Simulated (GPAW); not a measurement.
Entries from a set of simulations; values are calculated unless marked as measured.

```
! title: C K-edge XANES of H4CN2O (P-42_1m)
! method: X-ray absorption from dipole matrix elements to empty bands, plane-wave PAW LDA (and 1 further level or step)
! program: GPAW 26.7.0
! settings of one run: absorber element C, edge K, core hole FCH, cutoff 500 eV, 4×3×3 k-mesh, smearing width 0.02 eV, charge keyword 0 e, hole distance 4.686 Å, k mesh spectrum 5×4×4, empty bands 90, core width tabulated 0.0868 eV
! cost: 4 runs, 2.1 min in all on 4 MPI ranks of Intel Xeon Platinum 8488C (Sapphire Rapids), shared host (the runs of this entry)
! notes: The holes are only 4.7 Å apart, so the shape is probably not converged with cell size; no larger cell was run here. The mesh is coarse (0.28 Å⁻¹ between points), so small maxima may be mesh ripples. The structure is a published determination, not relaxed.
! absorber and edge: C K, atom 7 of the ground-state input (counted from 1)
! surroundings: 1 O at 1.26 Å and 2 N at 1.34 Å (distorted trigonal planar, site symmetry 2mm)
! highest intensity below 16 eV: 0.2 eV above the zero, height 4.66
! photon energy of the zero, with the added terms: 284.1 eV (raw 290.8 eV; LDA puts this hole about 3 eV below PBE, itself good to a few eV)
CELL_PARAMETERS angstrom
5.57800 0.00000 0.00000
0.00000 5.57800 0.00000
0.00000 0.00000 4.68600
ATOMIC_POSITIONS crystal
O 0.50000 0.00000 0.40366
O 0.00000 0.50000 0.59634
N 0.35501 0.14499 0.82160
N 0.85501 0.35501 0.17840
N 0.64499 0.85501 0.82160
N 0.14499 0.64499 0.17840
C 0.50000 0.00000 0.67203
C 0.00000 0.50000 0.32797
H 0.35690 0.14310 0.03480
H 0.85690 0.35690 0.96520
H 0.64310 0.85690 0.03480
H 0.14310 0.64310 0.96520
H 0.24430 0.25570 0.71590
H 0.74430 0.24430 0.28410
H 0.75570 0.74430 0.71590
H 0.25570 0.75570 0.28410
```

[Logs are printed without paths, hosts, clocks, repeated set-up lines and the standing remarks that a program may print on its own settings, such as how far it seeks lower states.]

[Hosts, paths, dates, database ids (printed as entryN), source tags and the programs' standing remarks are cut or masked in the printed files.]

[Lists of maxima count a maximum above −3 eV only where it reaches 4 % of the highest in the window and stands out from its surroundings by 2 % of it (1.5 % where it reaches 55 %); shoulders and weaker maxima are passed over, and of the rest the first, up to two pre-edge ones and the few strongest are named.]
